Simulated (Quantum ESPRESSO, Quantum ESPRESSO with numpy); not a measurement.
# Carriers in GaN, part 5 of 5

Aim: where do the bands of GaN have their extrema, how heavy are electrons and holes, and what Seebeck coefficient follows?

Quantum ESPRESSO 7.5; DFT LDA, scalar-relativistic, plane waves, PseudoDojo norm-conserving pseudopotentials.

So far, gap on the ground-state mesh (eV): step 2 (a first look on a coarse mesh) 1.77; step 3 (relaxation) 2.01. The relaxed cell has a = 4.453 Å (conventional setting).

## 7. Curvature at the band edges

The curvature is taken from levels at small steps around each extremum, in 13 directions and at two step lengths.

File bands.in:

```
&CONTROL
  verbosity = 'high'
  calculation = 'bands'
  prefix      = 'x'
  outdir      = './tmp'
  pseudo_dir  = './pseudo'
/
&SYSTEM
  nbnd = 17
  ibrav       = 0
  nat         = 2
  ntyp        = 2
  ecutwfc     = 84.0
  occupations = 'fixed'
/
&ELECTRONS
  diago_full_acc = .true.
  diago_thr_init = 1.0d-9
  conv_thr         = 1.0d-12
  mixing_beta      = 0.7
  electron_maxstep = 100
/
ATOMIC_SPECIES
 Ga     69.7230  Ga.upf
 N      14.0070  N.upf
CELL_PARAMETERS angstrom
     0.000000000    2.226519994    2.226519994
     2.226519994    0.000000000    2.226519994
     2.226519994    2.226519994    0.000000000
ATOMIC_POSITIONS crystal
 Ga     0.000000000   0.000000000   0.000000000
 N      0.750000000   0.750000000   0.750000000
K_POINTS crystal
 106
   0.000000000  0.000000000  0.000000000 1
   0.000000000  0.002834893  0.002834893 1
   0.002834893  0.000000000  0.002834893 1
   0.002834893  0.002834893  0.000000000 1
   0.002004572  0.002004572  0.004009145 1
  -0.002004572  0.002004572  0.000000000 1
   0.002004572  0.004009145  0.002004572 1
  -0.002004572  0.000000000  0.002004572 1
      [... 98 more points cut here ...]
```

Run with:

```
$ OMP_NUM_THREADS=1 mpirun -n 4 pw.x -nk 4 -in bands.in > bands.out
```

What it wrote:

```text
[banner, memory and clock lines left out]
Program PWSCF v.7.5

     Atomic positions and unit cell read from directory:
     ./tmp/x.save/

     Message from routine setup:
     using ibrav=0 with symmetry is DISCOURAGED, use correct ibrav instead

     G-vector sticks info

     bravais-lattice index     =            0
     lattice parameter (alat)  =       5.9503  a.u.
     unit-cell volume          =     148.9726 (a.u.)^3
     number of atoms/cell      =            2
     number of atomic types    =            2
     number of electrons       =        18.00
     number of Kohn-Sham states=           17
     kinetic-energy cutoff     =      84.0000  Ry
     charge density cutoff     =     336.0000  Ry
     Exchange-correlation= SLA  PW   NOGX NOGC
                           (   1   4   0   0   0   0   0)

     celldm(1)=   5.950322  celldm(2)=   0.000000  celldm(3)=   0.000000
     celldm(4)=   0.000000  celldm(5)=   0.000000  celldm(6)=   0.000000

     crystal axes: (cart. coord. in units of alat)
               a(1) = (   0.000000   0.707107   0.707107 )
               a(2) = (   0.707107   0.000000   0.707107 )
               a(3) = (   0.707107   0.707107   0.000000 )

     reciprocal axes: (cart. coord. in units 2 pi/alat)
               b(1) = ( -0.707107  0.707107  0.707107 )
               b(2) = (  0.707107 -0.707107  0.707107 )
               b(3) = (  0.707107  0.707107 -0.707107 )

     PseudoPot. # 1 for Ga read from file:
     ./pseudo/Ga.upf
     Pseudo is Norm-conserving + core correction, Zval = 13.0
     Using radial grid of 1858 points,  6 beta functions with:
                l(1) =   0
                l(2) =   0
                l(3) =   1
                l(4) =   1
                l(5) =   2
                l(6) =   2

     PseudoPot. # 2 for N  read from file:
     ./pseudo/N.upf
     Pseudo is Norm-conserving + core correction, Zval =  5.0
     Using radial grid of 1058 points,  4 beta functions with:
                l(1) =   0
                l(2) =   0
                l(3) =   1
                l(4) =   1

     atomic species   valence    mass     pseudopotential
     Ga               13.00    69.72300     Ga( 1.00)
     N                 5.00    14.00700     N ( 1.00)

     24 Sym. Ops. (no inversion) found

   Cartesian axes

     site n.     atom                  positions (alat units)
         1        Ga     tau(   1) = (   0.0000000   0.0000000   0.0000000  )
         2        N      tau(   2) = (   1.0606602   1.0606602   1.0606602  )

   Crystallographic axes

     site n.     atom                  positions (cryst. coord.)
         1        Ga     tau(   1) = (  0.0000000  0.0000000  0.0000000  )
         2        N      tau(   2) = (  0.7500000  0.7500000  0.7500000  )

     number of k points=   106
                       cart. coord. in units 2pi/alat
        k(    1) = (   0.0000000   0.0000000   0.0000000), wk =   0.0188679
        k(    2) = (   0.0040091  -0.0000000   0.0000000), wk =   0.0188679
        k(    3) = (  -0.0000000   0.0040091   0.0000000), wk =   0.0188679
        k(    4) = (   0.0000000  -0.0000000   0.0040091), wk =   0.0188679
        k(    5) = (   0.0028349   0.0028349  -0.0000000), wk =   0.0188679
        k(    6) = (   0.0028349  -0.0028349  -0.0000000), wk =   0.0188679
        [...]

                       cryst. coord.
        k(    1) = (   0.0000000   0.0000000   0.0000000), wk =   0.0188679
        k(    2) = (  -0.0000000   0.0028349   0.0028349), wk =   0.0188679
        k(    3) = (   0.0028349  -0.0000000   0.0028349), wk =   0.0188679
        k(    4) = (   0.0028349   0.0028349  -0.0000000), wk =   0.0188679
        k(    5) = (   0.0020046   0.0020046   0.0040091), wk =   0.0188679
        k(    6) = (  -0.0020046   0.0020046  -0.0000000), wk =   0.0188679
        [...]

     Dense  grid:    15473 G-vectors     FFT dimensions: (  36,  36,  36)

     Dynamical RAM for                 wfc:       0.50 MB

     Dynamical RAM for     wfc (w. buffer):       0.50 MB

     Dynamical RAM for           str. fact:       0.47 MB

     Dynamical RAM for           local pot:       0.00 MB

     Dynamical RAM for          nlocal pot:       0.77 MB

     Dynamical RAM for                qrad:       2.94 MB

     Dynamical RAM for          rho,v,vnew:       1.78 MB

     Dynamical RAM for           G-vectors:       1.00 MB

     Dynamical RAM for          h,s,v(r/c):       0.05 MB

     Dynamical RAM for          <psi|beta>:       0.01 MB

     Dynamical RAM for                 psi:       1.00 MB

     Dynamical RAM for                hpsi:       1.00 MB

     Dynamical RAM for      wfcinit/wfcrot:       1.01 MB

     The potential is recalculated from file :
     ./tmp/x.save/charge-density

     Starting wfcs are   13 randomized atomic wfcs +    4 random wfcs

     Band Structure Calculation
     Davidson diagonalization with overlap

     Computing kpt #:     1  of    27 on this pool

     Computing kpt #:     2  of    27 on this pool

     Computing kpt #:     3  of    27 on this pool

     Computing kpt #:     4  of    27 on this pool

     Computing kpt #:     5  of    27 on this pool

     Computing kpt #:     6  of    27 on this pool

     Computing kpt #:     7  of    27 on this pool

     Computing kpt #:     8  of    27 on this pool

     Computing kpt #:     9  of    27 on this pool

     Computing kpt #:    10  of    27 on this pool

     Computing kpt #:    11  of    27 on this pool

     Computing kpt #:    12  of    27 on this pool

     Computing kpt #:    13  of    27 on this pool

     Computing kpt #:    14  of    27 on this pool

     Computing kpt #:    15  of    27 on this pool

     Computing kpt #:    16  of    27 on this pool

[...]
Computing kpt #:    20  of    27 on this pool

     Computing kpt #:    21  of    27 on this pool

     Computing kpt #:    22  of    27 on this pool

     Computing kpt #:    23  of    27 on this pool

     Computing kpt #:    24  of    27 on this pool

     Computing kpt #:    25  of    27 on this pool

     Computing kpt #:    26  of    27 on this pool

     Computing kpt #:    27  of    27 on this pool

     ethr =  1.00E-09,  avg # of iterations = 33.0

     End of band structure calculation

          k = 0.0000 0.0000 0.0000 (  1917 PWs)   bands (ev):

    -5.2860  -2.8733  -2.8733  -2.8733  -2.5254  -2.5254  10.8148  10.8148
    10.8148  12.8241  21.2004  21.2004  21.2004  28.6012  29.7744  29.7744
    29.7744

          k = 0.0040-0.0000 0.0000 (  1917 PWs)   bands (ev):

    -5.2859  -2.8733  -2.8733  -2.8733  -2.5254  -2.5254  10.8135  10.8145
    10.8145  12.8254  21.1996  21.2007  21.2007  28.6020  29.7644  29.7750
    29.7750

          k =-0.0000 0.0040 0.0000 (  1917 PWs)   bands (ev):

    -5.2859  -2.8733  -2.8733  -2.8733  -2.5254  -2.5254  10.8135  10.8145
    10.8145  12.8254  21.1996  21.2007  21.2007  28.6020  29.7644  29.7750
    29.7750

          k = 0.0000-0.0000 0.0040 (  1917 PWs)   bands (ev):

    -5.2859  -2.8733  -2.8733  -2.8733  -2.5254  -2.5254  10.8135  10.8145
    10.8145  12.8254  21.1996  21.2007  21.2007  28.6020  29.7644  29.7750
    29.7750

     [... levels at further points cut ...]
          k = 0.0087-0.0087-0.0087 (  1917 PWs)   bands (ev):

    -5.2841  -2.8731  -2.8731  -2.8728  -2.5254  -2.5254  10.7920  10.8130
    10.8130  12.8429  21.1912  21.2033  21.2033  28.6113  29.7199  29.7199
    29.7648

     XML data file, pseudopotentials, collected wavefunctions
```

The job ended after 9.6 s (4 MPI ranks of Arm Neoverse V1, shared host; peak memory 0.09 GiB; 38 s of CPU time).

Numbers from this step:

- gap: 2.009 eV
- least direct gap at the extrema: 2.009 eV

Principal masses from central differences at 0.008 and 0.03 1/Å; none where several bands meet, where no mass tensor could be fitted or where the gap at the point is too small for a parabola; 0.04 and 0.08 1/Å away from Γ, extrapolated to zero step, since the plane-wave count jumps with k. Band extrema:

| band | point | k1 | k2 | k3 | valleys in the zone | degeneracy | E - E_VBM (eV) | direct gap there (eV) | m1 (m_e) | m2 (m_e) | m3 (m_e) | DOS mass of one valley (m_e) | conductivity mass (m_e) | non-parabolicity (1/eV) |
| --- | --- | --- | --- | --- | --- | --- | --- | --- | --- | --- | --- | --- | --- | --- |
| conduction | Γ | 0 | 0 | 0 | 1 | 1 | 2.009 | 2.009 | 0.181 | 0.181 | 0.181 | 0.181 | 0.181 | - |
| valence | Γ | 0 | 0 | 0 | 1 | 3 | 0 | 2.009 | - | - | - | - | - | - |

Cartesian directions of the cell. Directional masses, by row:

| band | point | branch from the edge | offset from the edge (eV) | m along 100 (m_e) | m along 010 (m_e) | m along 001 (m_e) | m along 110 (m_e) | m along 101 (m_e) | m along 011 (m_e) | m along 111 (m_e) |
| --- | --- | --- | --- | --- | --- | --- | --- | --- | --- | --- |
| conduction | Γ | 1 | 0 | 0.181 | 0.181 | 0.181 | 0.181 | 0.181 | 0.181 | 0.181 |
| valence | Γ | 1 | 0 | 0.85 | 0.85 | 0.85 | 5.1 | 5.1 | 5.1 | 1.91 |
| valence | Γ | 2 | 0 | 0.85 | 0.85 | 0.85 | 0.849 | 0.849 | 0.849 | 1.91 |
| valence | Γ | 3 | 0 | 0.185 | 0.185 | 0.185 | 0.157 | 0.157 | 0.157 | 0.149 |

Band alignment, in eV, zero at the valence-band maximum:

|  | energy (eV) |
| --- | --- |
| conduction Γ | 2.01 |
| valence Γ | 0.00 |
| valence Γ | 0.00 |
| valence Γ | 0.00 |

The refined gap is 2.009 eV, within a few meV of the value on the ground-state mesh. The valence top is threefold here, which spin–orbit coupling would split.

## 8. Boltzmann transport at constant relaxation time

The bands are interpolated by star functions and summed on a fine mesh. With rigid bands and one relaxation time τ, the Seebeck coefficient is free of τ and the conductivities scale with it.

This step: DFT LDA, scalar-relativistic, plane waves, PseudoDojo norm-conserving pseudopotentials (Quantum ESPRESSO with numpy post-processing).

This step gave:

```
hole density-of-states mass at 300 K     : 2.76 m_e, all valleys
electron density-of-states mass at 300 K : 0.188 m_e, all valleys; rough where light
gap used                                 : 2.009 eV
```

Rigid bands, constant relaxation time; rows that the mesh does not resolve are left out; x, y and z agree. Transport, by row, the first 40 of 45 rows:

| T (K) | doping (cm^-3, + holes) | mu - E_VBM (eV) | S x (uV/K) | sigma/tau x (1/(Ω m s)) | kappa_e/tau x (W/(m K s)) | S² sigma/tau x (W/(m K² s)) | R_H, B along z (cm³/C) | Lorenz number (1e-8 V²/K²) | conductivity mass (m_e) | minority/majority carriers | mean S with tau ~ 1/DOS (uV/K) |
| --- | --- | --- | --- | --- | --- | --- | --- | --- | --- | --- | --- |
| 300 | -1.00e21 | 3.165 | -8.9 | 6.03e19 | 4.46e14 | 4.72e9 | -0.00617 | 2.46 | 0.467 | 7.90e-55 | -0.5 |
| 300 | -3.00e20 | 2.655 | -15.9 | 2.57e19 | 1.88e14 | 6.52e9 | -0.0208 | 2.44 | 0.329 | 9.60e-46 | -1.1 |
| 300 | -1.00e20 | 2.366 | -29.5 | 1.08e19 | 7.83e13 | 9.41e9 | -0.0625 | 2.42 | 0.261 | 2.10e-40 | -5.6 |
| 300 | -3.00e19 | 2.182 | -59.4 | 3.85e18 | 2.64e13 | 1.36e10 | -0.208 | 2.28 | 0.22 | 8.70e-37 | -32.5 |
| 300 | -3.00e18 | 2.032 | -193.5 | 4.30e17 | 2.48e12 | 1.61e10 | -2.08 | 1.93 | 0.197 | 2.80e-33 | -152.4 |
| 300 | -1.00e18 | 1.995 | -281.1 | 1.44e17 | 8.07e11 | 1.14e10 | -6.24 | 1.86 | 0.195 | 3.50e-32 | -234.4 |
| 300 | -1.00e17 | 1.932 | -476.1 | 1.44e16 | 7.96e10 | 3.28e9 | -62.6 | 1.83 | 0.195 | 4.10e-30 | -425.9 |
| 300 | 1.00e17 | 0.1823 | 835.7 | 3.15e15 | 1.65e10 | 2.20e9 | 64 | 1.75 | 0.895 | 4.20e-30 | 789 |
| 300 | 1.00e18 | 0.1227 | 637.3 | 3.15e16 | 1.65e11 | 1.28e10 | 6.4 | 1.75 | 0.895 | 4.10e-32 | 590.7 |
| 300 | 3.00e18 | 0.0941 | 542.7 | 9.45e16 | 4.96e11 | 2.78e10 | 2.13 | 1.75 | 0.895 | 4.60e-33 | 496.4 |
| 300 | 1.00e19 | 0.0625 | 439.3 | 3.15e17 | 1.66e12 | 6.08e10 | 0.638 | 1.75 | 0.894 | 4.00e-34 | 393.7 |
| 300 | 3.00e19 | 0.0327 | 345.3 | 9.48e17 | 5.00e12 | 1.13e11 | 0.211 | 1.76 | 0.891 | 4.30e-35 | 301.8 |
| 300 | 1.00e20 | -0.0032 | 244 | 3.18e18 | 1.71e13 | 1.89e11 | 0.0621 | 1.79 | 0.886 | 3.20e-36 | 206.1 |
| 300 | 3.00e20 | -0.045 | 156.1 | 9.58e18 | 5.48e13 | 2.33e11 | 0.02 | 1.91 | 0.883 | 2.10e-37 | 125.7 |
| 300 | 1.00e21 | -0.1208 | 80.2 | 3.09e19 | 2.04e14 | 1.99e11 | 0.00569 | 2.2 | 0.911 | 3.40e-39 | 55.7 |
| 600 | -3.00e20 | 2.649 | -33.4 | 2.55e19 | 3.67e14 | 2.85e10 | -0.0208 | 2.39 | 0.331 | 6.40e-23 | -5.8 |
| 600 | -1.00e20 | 2.357 | -58.9 | 1.06e19 | 1.47e14 | 3.70e10 | -0.0627 | 2.3 | 0.265 | 5.50e-20 | -24 |
| 600 | -3.00e19 | 2.167 | -111.5 | 3.71e18 | 4.66e13 | 4.62e10 | -0.209 | 2.09 | 0.228 | 7.30e-18 | -72.4 |
| 600 | -1.00e19 | 2.062 | -183.9 | 1.32e18 | 1.53e13 | 4.45e10 | -0.627 | 1.93 | 0.214 | 1.70e-16 | -137.7 |
| 600 | -3.00e18 | 1.981 | -278.5 | 4.04e17 | 4.49e12 | 3.14e10 | -2.09 | 1.85 | 0.209 | 2.60e-15 | -229.4 |
| 600 | -1.00e18 | 1.919 | -370.4 | 1.36e17 | 1.49e12 | 1.86e10 | -6.27 | 1.82 | 0.208 | 2.60e-14 | -320 |
| 600 | -1.00e17 | 1.797 | -567.6 | 1.36e16 | 1.48e11 | 4.38e9 | -62.7 | 1.81 | 0.207 | 2.80e-12 | -516.5 |
| 600 | 1.00e17 | 0.4212 | 917.6 | 3.12e15 | 3.30e10 | 2.62e9 | 58.8 | 1.77 | 0.904 | 2.80e-12 | 876.3 |
| 600 | 1.00e18 | 0.3021 | 719.1 | 3.12e16 | 3.30e11 | 1.61e10 | 5.88 | 1.77 | 0.904 | 2.80e-14 | 677.9 |
| 600 | 3.00e18 | 0.2452 | 624.5 | 9.35e16 | 9.91e11 | 3.65e10 | 1.96 | 1.77 | 0.904 | 3.10e-15 | 583.3 |
| 600 | 1.00e19 | 0.1826 | 520.9 | 3.12e17 | 3.31e12 | 8.45e10 | 0.588 | 1.77 | 0.905 | 2.80e-16 | 479.8 |
| 600 | 3.00e19 | 0.1247 | 426.5 | 9.34e17 | 9.95e12 | 1.70e11 | 0.196 | 1.77 | 0.905 | 3.00e-17 | 385.7 |
| 600 | 1.00e20 | 0.059 | 323.9 | 3.11e18 | 3.35e13 | 3.26e11 | 0.0583 | 1.79 | 0.906 | 2.50e-18 | 284.1 |
| 600 | 3.00e20 | -0.0077 | 232.7 | 9.30e18 | 1.03e14 | 5.03e11 | 0.0192 | 1.85 | 0.909 | 2.30e-19 | 194.8 |
| 600 | 1.00e21 | -0.1039 | 141.7 | 3.04e19 | 3.65e14 | 6.10e11 | 0.00556 | 2 | 0.927 | 1.10e-20 | 108 |
| 900 | -3.00e20 | 2.64 | -50.1 | 2.52e19 | 5.31e14 | 6.32e10 | -0.0209 | 2.34 | 0.335 | 3.50e-15 | -11.9 |
| 900 | -1.00e20 | 2.342 | -86.9 | 1.04e19 | 2.05e14 | 7.83e10 | -0.0631 | 2.19 | 0.272 | 4.90e-13 | -42.4 |
| 900 | -3.00e19 | 2.141 | -153.8 | 3.54e18 | 6.37e13 | 8.39e10 | -0.211 | 2 | 0.238 | 2.20e-11 | -105.4 |
| 900 | -1.00e19 | 2.017 | -234.4 | 1.24e18 | 2.11e13 | 6.82e10 | -0.632 | 1.89 | 0.227 | 3.30e-10 | -182.4 |
| 900 | -3.00e18 | 1.909 | -332.7 | 3.80e17 | 6.28e12 | 4.20e10 | -2.11 | 1.84 | 0.223 | 4.40e-9 | -279.1 |
| 900 | -1.00e18 | 1.82 | -425.7 | 1.27e17 | 2.09e12 | 2.31e10 | -6.32 | 1.82 | 0.221 | 4.10e-8 | -371.6 |
| 900 | -1.00e17 | 1.639 | -623.4 | 1.28e16 | 2.08e11 | 4.96e9 | -63.2 | 1.82 | 0.221 | 4.20e-6 | -569 |
| 900 | 1.00e17 | 0.6802 | 968.3 | 3.04e15 | 4.94e10 | 2.85e9 | 56.4 | 1.8 | 0.926 | 4.30e-6 | 923.2 |
| 900 | 1.00e18 | 0.5015 | 769.9 | 3.04e16 | 4.91e11 | 1.80e10 | 5.64 | 1.79 | 0.926 | 4.30e-8 | 727.1 |
| 900 | 3.00e18 | 0.4163 | 675.3 | 9.13e16 | 1.47e12 | 4.16e10 | 1.88 | 1.79 | 0.926 | 4.70e-9 | 632.5 |

Mean of the diagonal. The Seebeck coefficient by p-type doping:

| p-type doping (cm^-3) | 300 K (μV/K) | 600 K (μV/K) | 900 K (μV/K) |
| --- | --- | --- | --- |
| 1.0e17 | 836 | 918 | 968 |
| 1.0e18 | 637 | 719 | 770 |
| 3.0e18 | 543 | 624 | 675 |
| 1.0e19 | 439 | 521 | 572 |
| 3.0e19 | 345 | 426 | 477 |
| 1.0e20 | 244 | 324 | 374 |
| 3.0e20 | 156 | 233 | 282 |
| 1.0e21 | 80.2 | 142 | 186 |

Density of states against energy, zero at the valence-band maximum; read off at these points:

| energy (eV) | density of states (states/eV/cell) |
| --- | --- |
| -1.44 | 1.36 |
| -1.40 | 1.30 |
| -1.20 | 1.29 |
| -1.04 | 1.41 |
| -1.00 | 1.17 |
| -0.80 | 0.836 |
| -0.60 | 0.697 |
| -0.40 | 0.494 |
| -0.20 | 0.342 |
| 0.00 | 0.017 |
| 0.20 | 0 |
| 0.40 | 0 |
| 0.60 | 0 |
| 0.80 | 0 |
| 1.00 | 0 |
| 1.20 | 0 |
| 1.40 | 0 |
| 1.60 | 0 |
| 1.80 | 0 |
| 2.00 | 0 |
| 2.20 | 0.008 |
| 2.40 | 0.014 |
| 2.60 | 0.017 |
| 2.80 | 0.0220 |
| 3.00 | 0.037 |
| 3.20 | 0.047 |
| 3.40 | 0.0870 |

Settings: bands on 22×22×22 points, 2036 star functions (5 a point), sums on 120×120×120; no shift of the gap.

The thermal density-of-states mass of electrons, 0.19 mₑ, agrees with 0.18 mₑ from the curvature and the valley count.

## 9. Summary of results

| Property | Result |
| --- | --- |
| gap | 2.009 eV, direct |
| valence-band maximum | Γ |
| conduction-band minimum | Γ |
| electron masses (mₑ) | 0.181, 0.181, 0.181 |
| hole masses along [100], from the top branch down (mₑ) | 0.85, 0.85, 0.185 |
| hole masses along [111], from the top branch down (mₑ) | 1.91, 1.91, 0.149 |
| Seebeck coefficient at 300 K, p-type 1e19 cm⁻³ (x, y, z) | 439, 439, 439 µV/K |

**Reading.** GaN has a direct gap of 2.01 eV at this level, from Γ to Γ, with conductivity masses of 0.18 mₑ (from the curvature) for electrons and 0.90 mₑ (thermal average) for holes. The conduction valley is nearly isotropic. The valence top is 3-fold degenerate, so holes have several branches whose masses depend on direction. Spin–orbit coupling, left out here, would split a branch off, which lowers the hole density of states and the p-type Seebeck coefficient. At 1e20 cm⁻³ and 300 K the power factor over τ is larger for holes, by a factor of 20; equal relaxation times are assumed, which favours heavy bands. In a two-band k·p picture mₑ/m* = 1 + E_P/E_g, which gives a Kane energy of 9 eV: the mass scales with the gap, so a level that opens the gap makes the electrons heavier. Between 1e17 and 1e18 cm⁻³ the Seebeck coefficient of holes falls by 198 µV/K, the (k/e) ln 10 = 198 µV/K a decade of a non-degenerate gas. Semilocal functionals usually give gaps that are too small, and light masses that are too light along with them. Spin–orbit coupling is left out, which can shift and split bands of the heavier elements.

[Launcher and loader lines and one remark on files are left out of these logs.]

[Logs are printed without paths, hosts, clocks, repeated set-up lines and the standing remarks that a program may print on its own settings, such as how far it seeks lower states.]

[Hosts, paths, dates, database ids (printed as entryN), source tags and the programs' standing remarks are cut or masked in the printed files.]
